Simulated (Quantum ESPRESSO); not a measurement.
## CdS (Hawleyite): what a setting does to the phonons

It takes space group F-43m (No. 216, cubic). Conventional cell: a = 5.762 Å, b = 5.762 Å, c = 5.762 Å, α = 90.00°, β = 90.00°, γ = 90.00°. Cd has 4 S at 2.50 Å nearest. S has 4 Cd at 2.50 Å nearest. Farther neighbours and most contacts between anions are not listed.

```
Cd S
1.0
    -2.88099    0.00000    2.88099
     0.00000    2.88099    2.88099
    -2.88099    2.88099    0.00000
Cd S
1 1
Direct
  0.00000 0.00000 0.00000
  0.25000 0.25000 0.25000
```

```
method                                                                                  : DFT LDA, scalar-relativistic, plane waves, GBRV ultrasoft pseudopotentials
program                                                                                 : Quantum ESPRESSO 7.5
settings of one run                                                                     : cutoff 40 Ry, 8×8×8 k-mesh, fixed occupations, response threshold 1.00e-18, field response on, q point (0, 0, 0)
notes                                                                                   : The field response is not converged in its k mesh. ε∞, the Born charges and what follows from them are probably not converged in the k mesh. These are harmonic frequencies at zero temperature: anharmonic shifts and linewidths and thermal expansion are left out.
space group after relaxation                                                            : F-43m
volume per atom                                                                         : 23.9 Å³
gap on the k-mesh                                                                       : 0.905 eV
highest optical zone-centre mode (no LO-TO term)                                        : 245.3 cm⁻¹
highest mode moved by the LO-TO term (probably not converged in the k mesh)             : 293.2 cm⁻¹
mean high-frequency dielectric constant (probably not converged in the k mesh)          : 7.68
largest Born charge in size (third of the trace) (probably not converged in the k mesh) : 2.20 e
mean static dielectric constant (probably not converged in the k mesh)                  : 11.0
imaginary optical modes at the zone centre (no q mesh in this session)                  : none
shift between the two tightest values of k divisions                                    : 0.030 cm⁻¹
```

The step to the tightest k divisions moves no mode (acoustic ones at Γ apart) by more than 0.05 cm⁻¹, and from k divisions 3 on these modes hold within 1 cm⁻¹ of the tightest run. Over the series in k divisions the highest listed mode runs from 244.8 to 246.5 cm⁻¹ and the CPU time spans a factor of 6.9.

Measured cost of this study's runs, whether or not they are used above (LDA, CdS, 2 atoms), on shared hosts:

| program | run | k-mesh | cutoff | hardware | runs | wall time |
| --- | --- | --- | --- | --- | --- | --- |
| Quantum ESPRESSO's pw.x | SCF | 6×6×6 | 40 Ry | 4 MPI ranks of Intel Xeon Platinum 8259CL at 2.50GHz (Skylake/Cascade Lake) | 2 | 3.8 to 4.6 s each |
| Quantum ESPRESSO's pw.x | cell relaxation | 8×8×8 | 48 Ry | 4 MPI ranks of Intel Xeon Platinum 8259CL at 2.50GHz (Skylake/Cascade Lake) | 2 | 29 to 36 s each |
| Quantum ESPRESSO's pw.x | SCF | 8×8×8 | 40 Ry | 4 MPI ranks of Intel Xeon Platinum 8259CL at 2.50GHz (Skylake/Cascade Lake) | 1 | 6.1 s |
| Quantum ESPRESSO's ph.x | phonons by linear response | 8×8×8 | 40 Ry | 4 MPI ranks of Intel Xeon Platinum 8259CL at 2.50GHz (Skylake/Cascade Lake) | 2 | 64 to 66 s each |
| Quantum ESPRESSO's dynmat.x | zone-centre modes, IR and Raman | 8×8×8 | 40 Ry | 1 thread of Intel Xeon Platinum 8259CL at 2.50GHz (Skylake/Cascade Lake) | 2 | 0.63 s each |
| Quantum ESPRESSO's pw.x | SCF | 2×2×2 | 40 Ry | 4 MPI ranks of Intel Xeon Platinum 8259CL at 2.50GHz (Skylake/Cascade Lake) | 1 | 3.2 s |
| Quantum ESPRESSO's ph.x | phonons by linear response (altered settings) | 2×2×2 | 40 Ry | 4 MPI ranks of Intel Xeon Platinum 8259CL at 2.50GHz (Skylake/Cascade Lake) | 1 | 17 s |
| Quantum ESPRESSO's pw.x | SCF | 3×3×3 | 40 Ry | 4 MPI ranks of Intel Xeon Platinum 8259CL at 2.50GHz (Skylake/Cascade Lake) | 1 | 3.9 s |
| Quantum ESPRESSO's ph.x | phonons by linear response (altered settings) | 3×3×3 | 40 Ry | 4 MPI ranks of Intel Xeon Platinum 8259CL at 2.50GHz (Skylake/Cascade Lake) | 1 | 25 s |
| Quantum ESPRESSO's pw.x | SCF | 4×4×4 | 40 Ry | 4 MPI ranks of Intel Xeon Platinum 8259CL at 2.50GHz (Skylake/Cascade Lake) | 1 | 4.1 s |
| Quantum ESPRESSO's ph.x | phonons by linear response (altered settings) | 4×4×4 | 40 Ry | 4 MPI ranks of Intel Xeon Platinum 8259CL at 2.50GHz (Skylake/Cascade Lake) | 1 | 29 s |
| Quantum ESPRESSO's ph.x | phonons by linear response (altered settings) | 6×6×6 | 40 Ry | 4 MPI ranks of Intel Xeon Platinum 8259CL at 2.50GHz (Skylake/Cascade Lake) | 1 | 41 s |
| Quantum ESPRESSO's pw.x | SCF | 12×12×12 | 40 Ry | 4 MPI ranks of Intel Xeon Platinum 8259CL at 2.50GHz (Skylake/Cascade Lake) | 1 | 11 s |
| Quantum ESPRESSO's ph.x | phonons by linear response | 12×12×12 | 40 Ry | 4 MPI ranks of Intel Xeon Platinum 8259CL at 2.50GHz (Skylake/Cascade Lake) | 1 | 2.1 min |

Each time is that of one step. Some steps read the files of earlier runs, which need not all be listed here.

[Host names and launcher messages were left out of these logs when they were recorded.]

[Logs are printed without paths, hosts, clocks, repeated set-up lines and the standing remarks that a program may print on its own settings, such as how far it seeks lower states.]

[Hosts, paths, dates, database ids (printed as entryN), source tags and the programs' standing remarks are cut or masked in the printed files.]
